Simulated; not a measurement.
# H_Br in LiBr (Fm-3m), charge +1

How does the lattice of LiBr (Fm-3m) respond to H_Br at charge +1, and which states lie at the filling edge? The model is a cell of 54 host atoms with 1 Br taken out and 1 H put in.

Main program and level: unnamed code; plane-wave PAW DFT, PBE; relaxation and single points of a defect supercell at fixed charge in a uniform background.

### Step 1. The structure

The cell holds 54 atoms: 27 Li, 26 Br and 1 H. Its edges and angles: a = 11.686 Å, b = 11.686 Å, c = 11.686 Å, α = 60.0°, β = 60.0°, γ = 60.0°. It derives from LiBr (space group Fm-3m). Nearest the centre at fractional (0.500, 0.500, 0.500): H28 at 0.00 Å, Li51 at 2.75 Å, Li47 at 2.75 Å, Li35 at 2.75 Å, Li45 at 2.75 Å, Li29 at 2.75 Å, Li33 at 2.75 Å, Br26 at 3.90 Å. The cell carries charge +1.

Structure file:

```xyz
54
Lattice="0.0000 8.2633 8.2633 8.2633 0.0000 8.2633 8.2633 8.2633 0.0000" Properties=species:S:1:pos:R:3 pbc="T T T"
Li    0.0000    0.0000    0.0000
Br    2.7544    2.7544    2.7544
Li    2.7544    2.7544    0.0000
Br    5.5089    5.5089    2.7544
Li    5.5089    5.5089    0.0000
Br    8.2633    8.2633    2.7544
Li    2.7544    0.0000    2.7544
Br    5.5089    2.7544    5.5089
Li    5.5089    2.7544    2.7544
Br    8.2633    5.5089    5.5089
Li    8.2633    5.5089    2.7544
Br   11.0178    8.2633    5.5089
Li    5.5089    0.0000    5.5089
Br    8.2633    2.7544    8.2633
Li    8.2633    2.7544    5.5089
Br   11.0178    5.5089    8.2633
Li   11.0178    5.5089    5.5089
Br   13.7722    8.2633    8.2633
Li    0.0000    2.7544    2.7544
Br    2.7544    5.5089    5.5089
Li    2.7544    5.5089    2.7544
Br    5.5089    8.2633    5.5089
Li    5.5089    8.2633    2.7544
Br    8.2633   11.0178    5.5089
Li    2.7544    2.7544    5.5089
Br    5.5089    5.5089    8.2633
Li    5.5089    5.5089    5.5089
H     8.2633    8.2633    8.2633
Li    8.2633    8.2633    5.5089
Br   11.0178   11.0178    8.2633
Li    5.5089    2.7544    8.2633
Br    8.2633    5.5089   11.0178
Li    8.2633    5.5089    8.2633
Br   11.0178    8.2633   11.0178
Li   11.0178    8.2633    8.2633
Br   13.7722   11.0178   11.0178
Li    0.0000    5.5089    5.5089
Br    2.7544    8.2633    8.2633
Li    2.7544    8.2633    5.5089
Br    5.5089   11.0178    8.2633
Li    5.5089   11.0178    5.5089
Br    8.2633   13.7722    8.2633
Li    2.7544    5.5089    8.2633
Br    5.5089    8.2633   11.0178
Li    5.5089    8.2633    8.2633
Br    8.2633   11.0178   11.0178
Li    8.2633   11.0178    8.2633
Br   11.0178   13.7722   11.0178
Li    5.5089    5.5089   11.0178
Br    8.2633    8.2633   13.7722
Li    8.2633    8.2633   11.0178
Br   11.0178   11.0178   13.7722
Li   11.0178   11.0178   11.0178
Br   13.7722   13.7722   13.7722
```

The host's dielectric constants go in as inputs: 3.56 for the electrons alone, 12.63 with the ions, from a response run on this crystal (DFPT, PBEsol) at that run's own cell.

The cell's shortest repeat is 11.7 Å.

The total moment is held at 1 μB.

### Step 2. Relaxing the atoms, PBE

Random displacements of about 0.05 Å break the site symmetry at the start, so that the relaxation can reach a distorted minimum if there is one. Forces are taken at the zone centre alone. The cell holds 1 electron fewer than the neutral one, with a uniform background that keeps it neutral on the whole. The electron count is odd, so at least one spin is unpaired; this run locks the moment at 1 μB.

The input, qp1_M1.relax_smeared/input.yaml:

```yaml
crystal:
  lattice:
    - [0.0, 2.75444022, 2.75444022]
    - [2.75444022, 0.0, 2.75444022]
    - [2.75444022, 2.75444022, 0.0]
  atoms:
    - { symbol: Li, position: [0.0, 0.0, 0.0] }
    - { symbol: Br, position: [0.5, 0.5, 0.5] }
  supercell: [3, 3, 3]
  defects: [{ substitution: { at: 27, symbol: H } }]
total_charge: 1
basis:
  ecutwfc: 420
  xc_grid: 2
hamiltonian:
  xc: pbe
kpoints:
  mp_grid: { grid: [1, 1, 1] }
magnetization:
  spin_polarized: true
  initial_magnetization: 1
  spin_locking: { lock_magnetization: hard }
scf:
  occupations: { method: fermi_dirac, width: 0.01 }
  max_iter: 100
output:
  forces: true
  charged_corrections: { epsilon: 3.56, static_epsilon: 12.63 }
relax:
  f_tol: 0.01
  max_steps: 80
  random_displacement: { amplitude: 0.05, seed: 4087 }
checkpoint:
  write: "../qp1_M1.relax_smeared.run"
  compress: false
  write_wavefunctions: true
  write_every: 100000
```

Run with:

```
dft run input.yaml --threads 4 --pin off --max-ram 7536MiB --backend cpu --events-out ev --progress --plain --runs-dir out
```

Numbers of over 12 decimals in the logs are rounded to 6 here.

Output:

```text
[... repeated set-up lines and file paths are left out, and long positions are rounded to six places ...]
Engine: dft, aarch64-unknown-linux-gnu
Pseudopotentials: kind: paw
Pseudopotential: Li, paw, valence charge 3, recommended cutoff 420 eV (normal), Li.paw
Pseudopotential: Br, paw, valence charge 7, recommended cutoff 420 eV (normal), Br.paw
Pseudopotential: H, paw, valence charge 1, recommended cutoff 420 eV (normal), H.paw
Functional definition: PBE
  parameter kappa = 0.804
  parameter beta = 0.066725
  exchange = pbe_x(kappa = kappa, mu = beta*pi^2/3)
  correlation = pbe_c(beta = beta)
Crystal: 54 atoms, lattice volume = 1128.480 Å³
Basis set: ecut = 420 eV, 22123 PW (Γ), exchange–correlation on 160×160×160 points (8 copies of the dense FFT grid, shifted against one another)
Bands: 186, of which v1, the nominal top of the filled ones, is band 132 counted from 1 (131 counted from 0)
Symmetry: 1 space group operations
k-points: 1
Non-local potential: Li, projectors of the file, l = 0: 3, l = 1: 2, l = 2: 1
Non-local potential: Br, projectors of the file, l = 0: 2, l = 1: 2, l = 2: 2
Non-local potential: H, projectors of the file, l = 0: 2, l = 1: 1
PAW form: soft (Blöchl's): semilocal exchange-correlation on the pseudo side does not see the compensation charge
PAW one-centre angular grid: Li, 110 points (default); XC on 64 Gauss nodes
PAW one-centre angular grid: Br, 110 points (default); XC on 64 Gauss nodes
PAW one-centre angular grid: H, 110 points (default); XC on 64 Gauss nodes
Starting moments: Σ|m| = 1 μB on 54 of 54 sites
Initial wavefunctions: pseudopotential atomic-orbital guess
Functional: x = pbe(κ = 0.804, μ = 0.219515), c = pbe(β = 0.066725)
iter 1 solved again at ethr=3.00e-3 eV; its pass at ethr=3.10e-3 eV (dr2=7.88e0 eV) is discarded
SCF iter   1: F=—  HF=-77987.275787 eV  |F-HF|=—  |Δ(HF+E_count)|=         —  Δρ=1.41e-2 (↑1.17e-2 ↓1.41e-2)  dr2=7.90e0  dr2_m=2.84e-2  M=1.000 μB ∫|m|=1.011 μB  β_m=0.30  ethr=3.00e-3  ⟨swp⟩=12.0  Hψ=3646  notcnv=0  defer=4
preconditioner: auto → Resta (q_TF=auto, 2.140 Å⁻¹)  ε∞=3.1  [insulator: Δε(μ)=0.029 eV  Ē_g=11.154 eV  σ=0.010 eV  W_gap=0.61  n_scr=168 (ndim 8)  ℏωp=16.0 eV  f_vac=0.000  D(μ)=37.32/eV (n_scr^D=282)  ε∞_Penn≈3.1]
spin=Collinear: Resta preconditioning applied to the charge; magnetization (m = ρ↑ − ρ↓) channel mixes plain (no charge-response kernel on spin).
SCF iter   2: F=—  HF=-77986.251487 eV  |F-HF|=—  |Δ(HF+E_count)|=    1.02e0  Δρ=9.98e-3 (↑8.31e-3 ↓9.98e-3)  dr2=3.90e0  dr2_m=1.16e-2  M=1.000 μB ∫|m|=1.010 μB  β_m=0.65  ethr=3.00e-3  ⟨swp⟩=3.5  Hψ=504  notcnv=0  defer=30
SCF iter   3: F=—  HF=-77986.761418 eV  |F-HF|=—  |Δ(HF+E_count)|=   5.10e-1  Δρ=1.01e-2 (↑1.72e-3 ↓1.01e-2)  dr2=4.43e0  dr2_m=2.26e-1  M=1.000 μB ∫|m|=1.080 μB  β_m=0.82  ethr=1.48e-3  ⟨swp⟩=3.5  Hψ=591  notcnv=0  defer=90
SCF iter   4: F=—  HF=-77986.430536 eV  |F-HF|=—  |Δ(HF+E_count)|=   3.31e-1  Δρ=7.89e-3 (↑9.74e-4 ↓7.89e-3)  dr2=3.03e0  dr2_m=1.63e-1  M=1.000 μB ∫|m|=1.066 μB  β_m=0.91  ethr=1.48e-3  ⟨swp⟩=2.0  Hψ=430  notcnv=0  defer=91
SCF iter   5: F=—  HF=-77986.267719 eV  |F-HF|=—  |Δ(HF+E_count)|=   1.63e-1  Δρ=6.26e-3 (↑4.61e-4 ↓6.26e-3)  dr2=2.13e0  dr2_m=9.46e-2  M=1.000 μB ∫|m|=1.061 μB  β_m=0.67  ethr=1.15e-3  ⟨swp⟩=1.5  Hψ=364  notcnv=0  defer=91
SCF iter   6: F=—  HF=-77986.057191 eV  |F-HF|=—  |Δ(HF+E_count)|=   2.11e-1  Δρ=4.56e-3 (↑5.25e-4 ↓4.56e-3)  dr2=1.22e0  dr2_m=4.34e-2  M=1.000 μB ∫|m|=1.053 μB  β_m=0.48  ethr=8.11e-4  ⟨swp⟩=2.0  Hψ=397  notcnv=0  defer=91
SCF iter   7: F=—  HF=-77985.861682 eV  |F-HF|=—  |Δ(HF+E_count)|=   1.96e-1  Δρ=2.16e-3 (↑4.82e-4 ↓2.16e-3)  dr2=3.24e-1  dr2_m=7.73e-3  M=1.000 μB ∫|m|=1.045 μB  β_m=0.45  ethr=4.62e-4  ⟨swp⟩=3.0  Hψ=675  notcnv=0  defer=91
SCF iter   8: F=—  HF=-77985.821004 eV  |F-HF|=—  |Δ(HF+E_count)|=   4.07e-2  Δρ=1.77e-3 (↑3.53e-4 ↓1.77e-3)  dr2=9.66e-2  dr2_m=1.00e-2  M=1.000 μB ∫|m|=1.057 μB  β_m=0.63  ethr=1.23e-4  ⟨swp⟩=3.0  Hψ=531  notcnv=0  defer=96
SCF iter   9: F=—  HF=-77985.874241 eV  |F-HF|=—  |Δ(HF+E_count)|=   5.32e-2  Δρ=7.87e-3 (↑1.79e-4 ↓7.87e-3)  dr2=2.36e0  dr2_m=1.64e-1  M=1.000 μB ∫|m|=1.196 μB  β_m=0.41  ethr=3.67e-5  ⟨swp⟩=3.5  Hψ=461  notcnv=0  defer=96  recentre
SCF iter  10: F=—  HF=-77985.868408 eV  |F-HF|=—  |Δ(HF+E_count)|=   5.83e-3  Δρ=8.73e-3 (↑2.62e-4 ↓8.73e-3)  dr2=2.95e0  dr2_m=2.03e-1  M=1.000 μB ∫|m|=1.225 μB  β_m=0.05  ethr=3.67e-5  ⟨swp⟩=3.0  Hψ=533  notcnv=0  defer=96
SCF iter  11: F=—  HF=-77985.920178 eV  |F-HF|=—  |Δ(HF+E_count)|=   5.18e-2  Δρ=8.46e-3 (↑1.91e-4 ↓8.46e-3)  dr2=2.74e0  dr2_m=1.87e-1  M=1.000 μB ∫|m|=1.218 μB  β_m=0.12  ethr=3.67e-5  ⟨swp⟩=3.0  Hψ=527  notcnv=0  defer=96
SCF iter  12: F=—  HF=-77985.873020 eV  |F-HF|=—  |Δ(HF+E_count)|=   4.72e-2  Δρ=3.21e-3 (↑1.23e-4 ↓3.21e-3)  dr2=5.23e-1  dr2_m=2.53e-2  M=1.000 μB ∫|m|=1.045 μB  β_m=0.09  ethr=3.67e-5  ⟨swp⟩=4.0  Hψ=560  notcnv=0  defer=91
SCF iter  13: F=—  HF=-77985.926031 eV  |F-HF|=—  |Δ(HF+E_count)|=   5.30e-2  Δρ=7.78e-3 (↑1.63e-4 ↓7.78e-3)  dr2=2.39e0  dr2_m=1.53e-1  M=1.000 μB ∫|m|=1.189 μB  β_m=0.07  ethr=3.67e-5  ⟨swp⟩=4.0  Hψ=482  notcnv=0  defer=91  recentre
SCF iter  14: F=—  HF=-77985.930625 eV  |F-HF|=—  |Δ(HF+E_count)|=   4.59e-3  Δρ=7.83e-3 (↑2.00e-4 ↓7.83e-3)  dr2=2.42e0  dr2_m=1.53e-1  M=1.000 μB ∫|m|=1.186 μB  β_m=0.06  ethr=3.67e-5  ⟨swp⟩=1.0  Hψ=428  notcnv=0  defer=91
SCF iter  15: F=—  HF=-77985.857870 eV  |F-HF|=—  |Δ(HF+E_count)|=   7.28e-2  Δρ=2.80e-3 (↑1.45e-4 ↓2.80e-3)  dr2=3.57e-1  dr2_m=2.03e-2  M=1.000 μB ∫|m|=1.040 μB  β_m=0.04  ethr=3.67e-5  ⟨swp⟩=4.0  Hψ=489  notcnv=0  defer=91
SCF iter  16: F=—  HF=-77985.852066 eV  |F-HF|=—  |Δ(HF+E_count)|=   5.80e-3  Δρ=1.80e-3 (↑1.85e-4 ↓1.80e-3)  dr2=1.42e-1  dr2_m=9.07e-3  M=1.000 μB ∫|m|=1.035 μB  β_m=0.03  ethr=3.67e-5  ⟨swp⟩=1.0  Hψ=354  notcnv=0  defer=91
SCF iter  17: F=—  HF=-77985.853445 eV  |F-HF|=—  |Δ(HF+E_count)|=   1.38e-3  Δρ=2.83e-3 (↑1.95e-4 ↓2.83e-3)  dr2=3.17e-1  dr2_m=1.87e-2  M=1.000 μB ∫|m|=1.051 μB  β_m=0.02  ethr=3.67e-5  ⟨swp⟩=2.0  Hψ=332  notcnv=0  defer=91
SCF iter  18: F=—  HF=-77985.854534 eV  |F-HF|=—  |Δ(HF+E_count)|=   1.09e-3  Δρ=2.62e-3 (↑1.82e-4 ↓2.62e-3)  dr2=2.84e-1  dr2_m=1.92e-2  M=1.000 μB ∫|m|=1.037 μB  β_m=0.01  ethr=3.67e-5  ⟨swp⟩=2.5  Hψ=381  notcnv=0  defer=91
SCF iter  19: F=—  HF=-77985.850621 eV  |F-HF|=—  |Δ(HF+E_count)|=   3.91e-3  Δρ=9.07e-4 (↑2.04e-4 ↓9.07e-4)  dr2=3.45e-2  dr2_m=2.83e-3  M=1.000 μB ∫|m|=1.032 μB  β_m=0.02  ethr=3.67e-5  ⟨swp⟩=1.0  Hψ=354  notcnv=0  defer=91
[...]
SCF iter  35: F=-77985.851334 eV  HF=-77985.851345 eV  |F-HF|=1.07e-5  |Δ(HF+E_count)|=   1.08e-7  Δρ=2.12e-5 (↑1.09e-6 ↓2.12e-5)  dr2=1.75e-5  dr2_m=1.19e-6  M=1.000 μB ∫|m|=1.034 μB  β_m=0.88  ethr=4.16e-9  ⟨swp⟩=1.5  Hψ=282  notcnv=0  defer=91
SCF iter  36: F=-77985.851344 eV  HF=-77985.851345 eV  |F-HF|=9.49e-7  |Δ(HF+E_count)|=   2.03e-7  Δρ=5.93e-6 (↑3.40e-7 ↓5.93e-6)  dr2=1.49e-6  dr2_m=8.95e-8  M=1.000 μB ∫|m|=1.034 μB  β_m=0.94  ethr=9.51e-10  ⟨swp⟩=2.0  Hψ=782  notcnv=0
SCF iter  37: F=-77985.851344 eV  HF=-77985.851345 eV  |F-HF|=1.89e-7  |Δ(HF+E_count)|=   1.90e-8  Δρ=2.58e-6 (↑2.07e-7 ↓2.58e-6)  dr2=2.92e-7  dr2_m=1.72e-8  M=1.000 μB ∫|m|=1.034 μB  β_m=0.97  ethr=5.67e-10  ⟨swp⟩=2.0  Hψ=498  notcnv=0
SCF iter  38: F=-77985.851345 eV  HF=-77985.851345 eV  |F-HF|=7.33e-9  |Δ(HF+E_count)|=   7.03e-9  Δρ=5.12e-7 (↑1.23e-7 ↓5.12e-7)  dr2=1.22e-8  dr2_m=6.70e-10  M=1.000 μB ∫|m|=1.034 μB  ethr=1.11e-10  ⟨swp⟩=2.0  Hψ=644  notcnv=0
at 3 of the mixer's solves, the last at iteration 28, it left a direction of its history that read negative out of its fit and stepped the other way along it
SCF 1 converged in 38 iterations: F = -77985.851345 eV  dr2 = 1.22e-8
  greatest PAW one-centre occupation: 1.000 electrons in one spin orbital (limit 2), on the Li atom at site 34 (counted from 0), in its partial waves of l = 0
relax step   1: F+E_penalty+E_count = -77985.85134455 eV  Δ(F+E_penalty+E_count) = +0.000e0 eV  max|allowed force component| = 3.388e-1 eV/Å  Δτ_max = 0.0000 Å  (38 SCF iters, dr2 threshold 2.50e-6 eV, accepted)
[... the SCF cycles and remarks between the steps are left out from here to the last step ...]
relax step   2: F+E_penalty+E_count = -77986.47503469 eV  Δ(F+E_penalty+E_count) = -6.237e-1 eV  max|allowed force component| = 2.640e-1 eV/Å  Δτ_max = 0.1986 Å  (8 SCF iters, dr2 threshold 7.17e-6 eV, accepted)
relax step   3: F+E_penalty+E_count = -77986.57345948 eV  Δ(F+E_penalty+E_count) = -9.842e-2 eV  max|allowed force component| = 1.514e-1 eV/Å  Δτ_max = 0.1643 Å  (6 SCF iters, dr2 threshold 4.36e-6 eV, accepted)
relax step   4: F+E_penalty+E_count = -77986.62740177 eV  Δ(F+E_penalty+E_count) = -5.394e-2 eV  max|allowed force component| = 4.541e-2 eV/Å  Δτ_max = 0.0748 Å  (6 SCF iters, dr2 threshold 7.54e-6 eV, accepted)
relax step   5: F+E_penalty+E_count = -77986.63699807 eV  Δ(F+E_penalty+E_count) = -9.596e-3 eV  max|allowed force component| = 5.452e-3 eV/Å  Δτ_max = 0.0207 Å  (7 SCF iters, dr2 threshold 1.86e-7 eV, accepted)
iter 1 solved again at ethr=2.91e-12 eV; its pass at ethr=3.10e-3 eV (dr2=7.65e-9 eV) is discarded
SCF iter   1: F=—  HF=-77986.636998 eV  |F-HF|=—  |Δ(HF+E_count)|=         —  Δρ=3.71e-7 (↑3.71e-7 ↓2.58e-7)  dr2=7.34e-9  dr2_m=4.08e-10  M=1.000 μB ∫|m|=1.034 μB  β_m=0.30  ethr=2.91e-12  ⟨swp⟩=2.0  Hψ=1274  notcnv=0  defer=91
SCF iter   2: F=-77986.636998 eV  HF=-77986.636998 eV  |F-HF|=3.54e-9  |Δ(HF+E_count)|=   3.62e-9  Δρ=2.99e-7 (↑2.99e-7 ↓1.99e-7)  dr2=4.43e-9  dr2_m=2.72e-10  M=1.000 μB ∫|m|=1.034 μB  ethr=2.79e-12  ⟨swp⟩=2.5  Hψ=512  notcnv=0
SCF 6 converged in 2 iterations: F = -77986.636998 eV  dr2 = 4.43e-9
relax step   6: F+E_penalty+E_count = -77986.63699807 eV  Δ(F+E_penalty+E_count) = -2.372e-9 eV  max|allowed force component| = 5.456e-3 eV/Å  Δτ_max = 0.0000 Å  (2 SCF iters, accepted)
NSCF: frozen V_eff on 1 k-points
the band table was solved once a step of the walk had ended and its energy, with any forces and stress, was formed, with the checks that follow a solve (2126 applications of the Hamiltonian). They found nothing against the state; [...]
SCF converged after 2 iterations
Magnetization: 1.0000 μB (132.0000 up, 131.0000 down)
Absolute magnetization: 1.0335 μB (∫|ρ↑−ρ↓|, with the PAW one-centre terms)
Spin contamination: 0.0014 ħ² per cell (⟨S²⟩ above its minimum at these occupations)
Per-site moments (μB) at R_I (Å): [(1.5239182970058571e-5, 1.114131), (3.737225045062029e-5, 1.134125), (0.000367167, 1.134351), [... 51 left out ...]
Free energy (F): -77986.636998 eV
Harris-Foulkes:  -77986.636998 eV  (|F-HF|=3.54e-9)
Internal energy: -77986.636998 eV  (E = F + TS)
E sigma→0 (E₀):  -77986.636998 eV
Fermi energy:    3.218760 (↑ 4.329903, ↓ 3.215503) eV
--- Per-component energies (eV) ---
  E_band       = -2788.101659
  E_kinetic    = 4079.199896
  E_local      = -8642.839482  (includes V_loc(G=0)·N_el)
  E_nonlocal   = 931.106547
  E_hartree    = 2291.866383
  E_xc         = -7188.684829
  E_vxc        = -3093.931883  (∫ρ·V_xc dr)
  E_paw        = -58978.767699  (= ΣΔE_a)
  E_vpaw       = -645.370126  (= ΣTr[D̂ρ^β])
  E_aug_tail   = -0.000757  (compensation charges beyond the density's cutoff)
  E_ewald      = -10478.517058
  E_smearing   = -0.000000  (= −TS)
  E_closure    = -0.000000  (closes the sum)
  E_deformation_potential = 10.304802  (in the stress; not in F)
  Σ components = -77986.636998   (vs F -77986.636998, Δ=0.00e0)
--- Forces (eV/Å), atoms counted from 1 ---
  atom   1  Li     0.00083107     0.00023851     0.00045233
  atom   2  Br     0.00023401     0.00031969    -0.00041222
  [... 9 atoms left out ...]
  atom  12  Br    -0.00125697     0.00018419     0.00111835
  [... 15 atoms left out ...]
  atom  28  H      0.00046657     0.00008080     0.00081032
  atom  29  Li    -0.00049202    -0.00039984     0.00525014
  atom  30  Br    -0.00236730    -0.00216753     0.00029316
  [... 1 atom left out ...]
  atom  32  Br     0.00031834     0.00237482    -0.00231620
  atom  33  Li    -0.00077568     0.00510362     0.00072880
  [... 1 atom left out ...]
  atom  35  Li    -0.00500448     0.00017376    -0.00051330
  [... 9 atoms left out ...]
  atom  45  Li     0.00520002    -0.00040853     0.00018744
  [... 1 atom left out ...]
  atom  47  Li     0.00016211    -0.00545566    -0.00062625
  [... 3 atoms left out ...]
  atom  51  Li    -0.00078994    -0.00010415    -0.00501198
  [... 3 atoms left out ...]
  max |Σ_I F_I| component: 9.25e-6 eV/Å
--- Charged-cell corrections in eV (Makov–Payne, q = +1.000 e, ε = 12.630) ---
  F (periodic)     = -77986.636998  (uncorrected; the corrections below are reported, never added to it)
  E_corr1          = +0.158147  (monopole, q²α_M/2εL)
  F Makov-Payne    = -77986.478851  (F + E_corr1; no measured alignment; for a localised charge, not one spread in a band: unchecked)
  no potential alignment in this run, which stands beside a crystal: run the host's input off dft write-host-input, and read the two finished runs by dft place-levels (neither reads a slab, a wire or a sheet, whose cell leaves a vacuum)
--- Band table (eV) ---
  k-point 0 ↑: bands = ["-42.6105", "-42.6103", "-42.6102", "-42.6102", [... 178 left out ...] "10.7111", "10.7118", "11.0192", "11.0194"]
  k-point 0 ↓: bands = ["-42.6102", "-42.6101", "-42.6100", "-42.6099", [... 178 left out ...] "10.7144", "10.7150", "11.0198", "11.0201"]
--- Relaxed structure (6 steps of the walk, 6 accepted, 0 SCFs on fresh bases) ---
  F+E_penalty+E_count = -77986.63699807 eV   max|allowed force component| = 5.456e-3 eV/Å
  atoms:
    - { symbol: Li, position: [-0.000169, 0.000622, -5.541253376644049e-5] }
    - { symbol: Br, position: [0.166258, 0.167091, 0.166251] }
    [... 9 atoms left out ...]
    - { symbol: Br, position: [0.172814, 0.500699, 0.826979] }
    [... 15 atoms left out ...]
    - { symbol: H, position: [0.499108, 0.498603, 0.500415] }
    - { symbol: Li, position: [0.314963, 0.315772, 0.684960] }
    - { symbol: Br, position: [0.499815, 0.500659, 0.827217] }
    [... 1 atom left out ...]
    - { symbol: Br, position: [0.499813, 0.827864, 0.172778] }
    - { symbol: Li, position: [0.314812, 0.685549, 0.315176] }
    [... 1 atom left out ...]
    - { symbol: Li, position: [0.314977, 0.685599, 0.684789] }
    [... 9 atoms left out ...]
    - { symbol: Li, position: [0.684724, 0.315745, 0.315126] }
    [... 1 atom left out ...]
    - { symbol: Li, position: [0.684823, 0.315738, 0.684824] }
    [... 3 atoms left out ...]
    - { symbol: Li, position: [0.684613, 0.685562, 0.315163] }
    [... 3 atoms left out ...]
```

It took 67 s on 4 threads of Arm Neoverse V2, shared host; peak memory 1.6 GiB.

Step by step:

| step | energy less that of the first step (eV) | largest force component (eV/Å) |
| --- | --- | --- |
| 1 | 0.0000 | 0.3388 |
| 2 | -0.6237 | 0.2640 |
| 3 | -0.7221 | 0.1514 |
| 4 | -0.7761 | 0.0454 |
| 5 | -0.7857 | 0.0055 |
| 6 | -0.7857 | 0.0055 |

The atoms that moved most (Å, from the sites as typed, ahead of the random displacement, the mean shift of all atoms taken out):

| atom | dx | dy | dz | length |
| --- | --- | --- | --- | --- |
| Li47 | 0.000 | 0.302 | 0.001 | 0.302 |
| Li33 | 0.001 | -0.301 | -0.001 | 0.301 |
| Li35 | 0.301 | 0.000 | 0.001 | 0.301 |
| Li51 | 0.001 | 0.000 | 0.301 | 0.301 |
| Li45 | -0.301 | 0.000 | 0.000 | 0.301 |
| Li29 | 0.001 | 0.001 | -0.301 | 0.301 |
| Br22 | 0.053 | 0.000 | 0.053 | 0.075 |
| Br12 | -0.052 | 0.000 | 0.053 | 0.074 |

The largest force component ends at 0.0055 eV/Å, within the tolerance of 0.01 eV/Å. The energy fell by 0.79 eV, counted from the randomly displaced start.

Neighbours of H28 at the end:

| atom | distance (Å) |
| --- | --- |
| Li29 | 3.032 |
| Li45 | 3.042 |
| Li33 | 3.054 |
| Li47 | 3.059 |
| Li35 | 3.069 |
| Li51 | 3.078 |
| Br22 | 3.795 |
| Br10 | 3.805 |
| Br24 | 3.808 |
| Br26 | 3.811 |
| Br12 | 3.815 |
| Br40 | 3.816 |
| Br44 | 3.829 |
| Br16 | 3.831 |
| Br30 | 3.835 |
| Br32 | 3.838 |

[end of part 1 of 2]

[Logs are printed without paths, hosts, clocks, repeated set-up lines and the standing remarks that a program may print on its own settings, such as how far it seeks lower states.]

[Hosts, paths, dates, database ids (printed as entryN), source tags and the programs' standing remarks are cut or masked in the printed files.]

[A defect's name tells the site on which it was built; relaxed atoms can leave that site.]

[For some hosts the program warned that the k-mesh of the response run may be too coarse for force constants and the static dielectric constant; such warnings are not shown here.]
